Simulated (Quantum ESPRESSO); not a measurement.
# TlCl: valence-band photoemission, part 10 of 20

Aim: the valence spectrum of TlCl from He I to hard X-rays, and which orbitals make each feature.

Quantum ESPRESSO 7.5; DFT, PBE, plane waves, ultrasoft GBRV pseudopotentials, scalar-relativistic (the session's first sound run).

So far. Step 6 (With spin–orbit coupling: self-consistent run): The run ends at a pressure of 1.10 GPa. Step 10 (With PBEsol: self-consistent run): At this level the gap is 1.94 eV on the k-mesh of the self-consistent run, which can miss the band edges.

The database entry behind the starting cell differs from later determinations by our own check (0.1 to 0.3 % short, probably kX units), so it need not match the best structure at ambient conditions.

**11. With PBEsol: levels for the DOS**

Level of this step: DFT, PBEsol, plane waves, ultrasoft GBRV pseudopotentials, scalar-relativistic (Quantum ESPRESSO).

The levels for the density of states are solved on the fixed potential, without another SCF cycle.

nscf.in reads:

```
&control
  calculation = 'nscf'
  prefix = 'pes'
  outdir = './tmp'
  pseudo_dir = './pp'
  verbosity = 'high'
/
&system
  ibrav = 0
  nat = 2
  ntyp = 2
  ecutwfc = 40.0
  ecutrho = 200.0
  occupations = 'smearing'
  nbnd = 18
  smearing = 'fd'
  degauss = 0.00147
/
&electrons
  conv_thr = 1.2e-08
  mixing_beta = 0.5
  electron_maxstep = 120
  diago_full_acc = .true.
/
ATOMIC_SPECIES
Tl 204.3800 tl_pbesol_v1.2.uspp.F.UPF
Cl 35.4500 cl_pbesol_v1.4.uspp.F.UPF
CELL_PARAMETERS angstrom
 3.834000000 0.000000000 0.000000000
 0.000000000 3.834000000 0.000000000
 0.000000000 0.000000000 3.834000000
ATOMIC_POSITIONS crystal
Tl 0.000000000 0.000000000 0.000000000
Cl 0.500000000 0.500000000 0.500000000
K_POINTS automatic
12 12 12 0 0 0
```

On the command line:

```console
> OMP_NUM_THREADS=1 mpirun -n 4 pw.x -nk 4 -in nscf.in > nscf.out
```

Output:

```text
[banner, memory and clock lines left out]
Program PWSCF v.7.5 starts

          URL

     Atomic positions and unit cell read from directory:
     ./tmp/pes.save/

     Message from routine setup:
     using ibrav=0 with symmetry is DISCOURAGED, use correct ibrav instead

     G-vector sticks info

     bravais-lattice index     =            0
     lattice parameter (alat)  =       7.2452  a.u.
     unit-cell volume          =     380.3233 (a.u.)^3
     number of atoms/cell      =            2
     number of atomic types    =            2
     number of electrons       =        20.00
     number of Kohn-Sham states=           18
     kinetic-energy cutoff     =      40.0000  Ry
     charge density cutoff     =     200.0000  Ry
     Exchange-correlation= SLA  PW   PSX  PSC
                           (   1   4  10   8   0   0   0)

     celldm(1)=   7.245210  celldm(2)=   0.000000  celldm(3)=   0.000000
     celldm(4)=   0.000000  celldm(5)=   0.000000  celldm(6)=   0.000000

     crystal axes: (cart. coord. in units of alat)
               a(1) = (   1.000000   0.000000   0.000000 )
               a(2) = (   0.000000   1.000000   0.000000 )
               a(3) = (   0.000000   0.000000   1.000000 )

     reciprocal axes: (cart. coord. in units 2 pi/alat)
               b(1) = (  1.000000  0.000000  0.000000 )
               b(2) = (  0.000000  1.000000  0.000000 )
               b(3) = (  0.000000  0.000000  1.000000 )

     PseudoPot. # 1 for Tl read from file:
     ./pp/tl_pbesol_v1.2.uspp.F.UPF
     Pseudo is Ultrasoft + core correction, Zval = 13.0
     Generated by new atomic code, or converted to UPF format
     Using radial grid of  899 points,  6 beta functions with:
                l(1) =   0
                l(2) =   0
                l(3) =   1
                l(4) =   1
                l(5) =   2
                l(6) =   2
     Q(r) pseudized with  6 coefficients,  rinner =    1.100   1.100   1.100
                                                       1.100   1.100

     PseudoPot. # 2 for Cl read from file:
     ./pp/cl_pbesol_v1.4.uspp.F.UPF
     Pseudo is Ultrasoft + core correction, Zval =  7.0
     Generated by new atomic code, or converted to UPF format
     Using radial grid of  909 points,  6 beta functions with:
                l(1) =   0
                l(2) =   0
                l(3) =   1
                l(4) =   1
                l(5) =   2
                l(6) =   2
     Q(r) pseudized with  8 coefficients,  rinner =    1.300   1.300   1.300
                                                       1.300   1.300

     atomic species   valence    mass     pseudopotential
     Tl               13.00   204.38000     Tl( 1.00)
     Cl                7.00    35.45000     Cl( 1.00)

     48 Sym. Ops., with inversion, found

                                    s                        frac. trans.

      isym =  1     identity

 cryst.   s( 1) = (     1          0          0      )
                  (     0          1          0      )
                  (     0          0          1      )

 cart.    s( 1) = (  1.0000000  0.0000000  0.0000000 )
                  (  0.0000000  1.0000000  0.0000000 )
                  (  0.0000000  0.0000000  1.0000000 )

      isym =  2     180 deg rotation - cart. axis [0,0,1]

 cryst.   s( 2) = (    -1          0          0      )
                  (     0         -1          0      )
                  (     0          0          1      )

 cart.    s( 2) = ( -1.0000000  0.0000000  0.0000000 )
                  (  0.0000000 -1.0000000  0.0000000 )
                  (  0.0000000  0.0000000  1.0000000 )

      isym =  3     180 deg rotation - cart. axis [0,1,0]

 cryst.   s( 3) = (    -1          0          0      )
                  (     0          1          0      )
                  (     0          0         -1      )

 cart.    s( 3) = ( -1.0000000  0.0000000  0.0000000 )
                  (  0.0000000  1.0000000  0.0000000 )
                  (  0.0000000  0.0000000 -1.0000000 )

      isym =  4     180 deg rotation - cart. axis [1,0,0]

 cryst.   s( 4) = (     1          0          0      )
                  (     0         -1          0      )
                  (     0          0         -1      )

 cart.    s( 4) = (  1.0000000  0.0000000  0.0000000 )
                  (  0.0000000 -1.0000000  0.0000000 )
                  (  0.0000000  0.0000000 -1.0000000 )

      isym =  5     180 deg rotation - cart. axis [1,1,0]

 cryst.   s( 5) = (     0          1          0      )
[...]
cart.    s( 5) = (  0.0000000  1.0000000  0.0000000 )
[...]
isym =  6     180 deg rotation - cart. axis [1,-1,0]

 cryst.   s( 6) = (     0         -1          0      )
[...]
cart.    s( 6) = (  0.0000000 -1.0000000  0.0000000 )
[...]
isym =  7      90 deg rotation - cart. axis [0,0,-1]

 cryst.   s( 7) = (     0         -1          0      )
[...]
cart.    s( 7) = (  0.0000000  1.0000000  0.0000000 )
[...]
isym =  8      90 deg rotation - cart. axis [0,0,1]

 cryst.   s( 8) = (     0          1          0      )
[...]
cart.    s( 8) = (  0.0000000 -1.0000000  0.0000000 )
[...]
isym =  9     180 deg rotation - cart. axis [1,0,1]

 cryst.   s( 9) = (     0          0          1      )
[...]
cart.    s( 9) = (  0.0000000  0.0000000  1.0000000 )
[...]
isym = 10     180 deg rotation - cart. axis [-1,0,1]

 cryst.   s(10) = (     0          0         -1      )
[...]
cart.    s(10) = (  0.0000000  0.0000000 -1.0000000 )
[...]
isym = 11      90 deg rotation - cart. axis [0,1,0]

 cryst.   s(11) = (     0          0         -1      )
[...]
cart.    s(11) = (  0.0000000  0.0000000  1.0000000 )
[...]
isym = 12      90 deg rotation - cart. axis [0,-1,0]

 cryst.   s(12) = (     0          0          1      )
[...]
cart.    s(12) = (  0.0000000  0.0000000 -1.0000000 )
[...]
isym = 13     180 deg rotation - cart. axis [0,1,1]

 cryst.   s(13) = (    -1          0          0      )
[...]
cart.    s(13) = ( -1.0000000  0.0000000  0.0000000 )
[...]
isym = 14     180 deg rotation - cart. axis [0,1,-1]

 cryst.   s(14) = (    -1          0          0      )
[...]
cart.    s(14) = ( -1.0000000  0.0000000  0.0000000 )
[...]
isym = 15      90 deg rotation - cart. axis [-1,0,0]

[...]
ethr =  6.00E-11,  avg # of iterations = 64.4

     End of band structure calculation

          k = 0.0000 0.0000 0.0000 (  1647 PWs)   bands (ev):

    -8.5020  -4.6420  -4.6420  -4.3937  -4.3937  -4.3937   0.6315   3.7236
     3.7236   3.7236  12.9035  12.9035  13.0057  13.0057  13.0057  17.6118
    19.1194  19.1194

     occupation numbers
     1.0000   1.0000   1.0000   1.0000   1.0000   1.0000   1.0000   1.0000
     1.0000   1.0000   0.0000   0.0000   0.0000   0.0000   0.0000   0.0000
     0.0000   0.0000

          k = 0.0000 0.0000 0.0833 (  1643 PWs)   bands (ev):

    -8.4857  -4.6406  -4.6301  -4.3994  -4.3994  -4.3933   0.5663   3.7514
     3.7514   3.7783  11.9741  12.9190  12.9190  12.9452  13.7272  18.0244
    19.0468  19.0468

     occupation numbers
     1.0000   1.0000   1.0000   1.0000   1.0000   1.0000   1.0000   1.0000
     1.0000   1.0000   0.0000   0.0000   0.0000   0.0000   0.0000   0.0000
     0.0000   0.0000

          k = 0.0000 0.0000 0.1667 (  1631 PWs)   bands (ev):

    -8.4405  -4.6378  -4.5971  -4.4147  -4.4147  -4.3917   0.3929   3.8285
     3.8285   3.9434  10.7993  12.6815  12.6815  13.0680  14.5392  18.9174
    18.9990  18.9990

     occupation numbers
     1.0000   1.0000   1.0000   1.0000   1.0000   1.0000   1.0000   1.0000
     1.0000   1.0000   0.0000   0.0000   0.0000   0.0000   0.0000   0.0000
     0.0000   0.0000

          k = 0.0000 0.0000 0.2500 (  1639 PWs)   bands (ev):

    -8.3769  -4.6344  -4.5538  -4.4356  -4.4356  -4.3901   0.1664   3.9374
     3.9374   4.2195   9.5926  12.3584  12.3584  13.2620  15.5539  18.2812
    19.0998  19.1559

     occupation numbers
     1.0000   1.0000   1.0000   1.0000   1.0000   1.0000   1.0000   1.0000
     1.0000   1.0000   0.0000   0.0000   0.0000   0.0000   0.0000   0.0000
     0.0000   0.0000

          k = 0.0000 0.0000 0.3333 (  1630 PWs)   bands (ev):

[...]
19.0895  19.5531

     occupation numbers
[...]
0.0000   0.0000

          k = 0.0000 0.0000 0.4167 (  1630 PWs)   bands (ev):

[...]
19.0818  20.1655

     occupation numbers
[...]
0.0000   0.0000

          k = 0.0000 0.0000-0.5000 (  1622 PWs)   bands (ev):

[...]
19.0789  20.2128

     occupation numbers
[...]
0.0000   0.0000

          k = 0.0000 0.0833 0.0833 (  1637 PWs)   bands (ev):

[...]
occupation numbers
[...]
k = 0.0000 0.0833 0.1667 (  1626 PWs)   bands (ev):

[...]
occupation numbers
[...]
k = 0.0000 0.0833 0.2500 (  1627 PWs)   bands (ev):

[...]
occupation numbers
[...]
k = 0.0000 0.0833 0.3333 (  1632 PWs)   bands (ev):

[...]
occupation numbers
[...]
k = 0.0000 0.0833 0.4167 (  1630 PWs)   bands (ev):

[...]
occupation numbers
[...]
k = 0.0000 0.0833-0.5000 (  1626 PWs)   bands (ev):

[...]
occupation numbers
[...]
k = 0.0000 0.1667 0.1667 (  1638 PWs)   bands (ev):

[...]
occupation numbers
[...]
k = 0.0000 0.1667 0.2500 (  1621 PWs)   bands (ev):

[...]
occupation numbers
[...]
k = 0.0000 0.1667 0.3333 (  1627 PWs)   bands (ev):

[...]
occupation numbers
[...]
k = 0.0000 0.1667 0.4167 (  1621 PWs)   bands (ev):

[...]
k = 0.0000 0.1667-0.5000 (  1622 PWs)   bands (ev):

[...]
k = 0.0000 0.2500 0.2500 (  1628 PWs)   bands (ev):

[...]
k = 0.0000 0.2500-0.5000 (  1624 PWs)   bands (ev):

[...]
k = 0.0000 0.3333-0.5000 (  1622 PWs)   bands (ev):

[...]
k = 0.0000 0.4167-0.5000 (  1624 PWs)   bands (ev):

[...]
k = 0.0000-0.5000-0.5000 (  1628 PWs)   bands (ev):

[...]
k = 0.0833 0.0833-0.5000 (  1626 PWs)   bands (ev):

[...]
k = 0.0833 0.1667-0.5000 (  1624 PWs)   bands (ev):

[...]
k = 0.0833 0.2500-0.5000 (  1622 PWs)   bands (ev):

[...]
k = 0.0833 0.3333-0.5000 (  1620 PWs)   bands (ev):

[...]
k = 0.0833 0.4167-0.5000 (  1632 PWs)   bands (ev):

[...]
k = 0.0833-0.5000-0.5000 (  1640 PWs)   bands (ev):

[...]
k = 0.1667 0.1667-0.5000 (  1622 PWs)   bands (ev):

[...]
k = 0.1667 0.2500-0.5000 (  1626 PWs)   bands (ev):

[...]
k = 0.1667 0.3333-0.5000 (  1626 PWs)   bands (ev):

[...]
k = 0.1667 0.4167-0.5000 (  1630 PWs)   bands (ev):

[...]
k = 0.1667-0.5000-0.5000 (  1616 PWs)   bands (ev):

[...]
k = 0.2500 0.2500 0.4167 (  1623 PWs)   bands (ev):

[...]
k = 0.2500 0.2500-0.5000 (  1622 PWs)   bands (ev):

[...]
k = 0.2500 0.3333 0.3333 (  1627 PWs)   bands (ev):

[...]
k = 0.2500 0.3333 0.4167 (  1634 PWs)   bands (ev):

[...]
k = 0.2500 0.3333-0.5000 (  1626 PWs)   bands (ev):

[...]
k = 0.2500 0.4167 0.4167 (  1623 PWs)   bands (ev):

[...]
k = 0.2500 0.4167-0.5000 (  1628 PWs)   bands (ev):

[...]
k = 0.2500-0.5000-0.5000 (  1624 PWs)   bands (ev):

[...]
k = 0.3333 0.3333 0.3333 (  1628 PWs)   bands (ev):

[...]
k = 0.3333 0.3333 0.4167 (  1618 PWs)   bands (ev):

[...]
k = 0.3333 0.3333-0.5000 (  1626 PWs)   bands (ev):

[...]
occupation numbers
[...]
k = 0.3333 0.4167 0.4167 (  1625 PWs)   bands (ev):

[...]
occupation numbers
[...]
k = 0.3333 0.4167-0.5000 (  1618 PWs)   bands (ev):

[...]
occupation numbers
[...]
k = 0.3333-0.5000-0.5000 (  1620 PWs)   bands (ev):

[...]
occupation numbers
[...]
k = 0.4167 0.4167 0.4167 (  1622 PWs)   bands (ev):

[...]
21.8668  21.8668

     occupation numbers
[...]
0.0000   0.0000

          k = 0.4167 0.4167-0.5000 (  1618 PWs)   bands (ev):

[...]
21.6935  22.0480

     occupation numbers
[...]
0.0000   0.0000

          k = 0.4167-0.5000-0.5000 (  1612 PWs)   bands (ev):

    -7.9485  -4.5726  -4.5726  -4.5692  -4.3351  -4.3203   2.9313   3.1398
     3.1398   3.2832   7.8286   7.8286   7.9781  17.4178  17.8346  17.8346
    21.6781  21.8364

     occupation numbers
     1.0000   1.0000   1.0000   1.0000   1.0000   1.0000   1.0000   1.0000
     1.0000   1.0000   0.0000   0.0000   0.0000   0.0000   0.0000   0.0000
     0.0000   0.0000

          k =-0.5000-0.5000-0.5000 (  1640 PWs)   bands (ev):

    -7.9344  -4.5816  -4.5816  -4.5816  -4.3202  -4.3202   3.0606   3.2268
     3.2268   3.2268   7.6698   7.6698   7.6698  17.9309  17.9309  17.9309
    21.7071  21.7071

     occupation numbers
     1.0000   1.0000   1.0000   1.0000   1.0000   1.0000   1.0000   1.0000
     1.0000   1.0000   0.0000   0.0000   0.0000   0.0000   0.0000   0.0000
     0.0000   0.0000

     the Fermi energy is     6.7730 ev
     (compare with:     5.9461 eV, computed in scf)

     XML data file, pseudopotentials, collected wavefunctions

                                        0.00s GPU  (    1428 calls)
```

Wall time 12 s (4 MPI ranks of Arm Neoverse V1, shared host); 48 s of CPU time.

This step gave:

```
Fermi energy : 6.773 eV
```

(Part 10 of 20 ends here.)

[Logs are printed without paths, hosts, clocks, repeated set-up lines and the standing remarks that a program may print on its own settings, such as how far it seeks lower states.]

[Hosts, paths, dates, database ids (printed as entryN), source tags and the programs' standing remarks are cut or masked in the printed files.]

[Maps of the electrostatic potential energy from the unnamed code leave out the sawtooth potential of an applied field or a dipole correction, so their vacuum need not be flat; work functions include it.]

[Peak lists hold at most the 14 tallest peaks of each spectrum; further lines can be left out.]
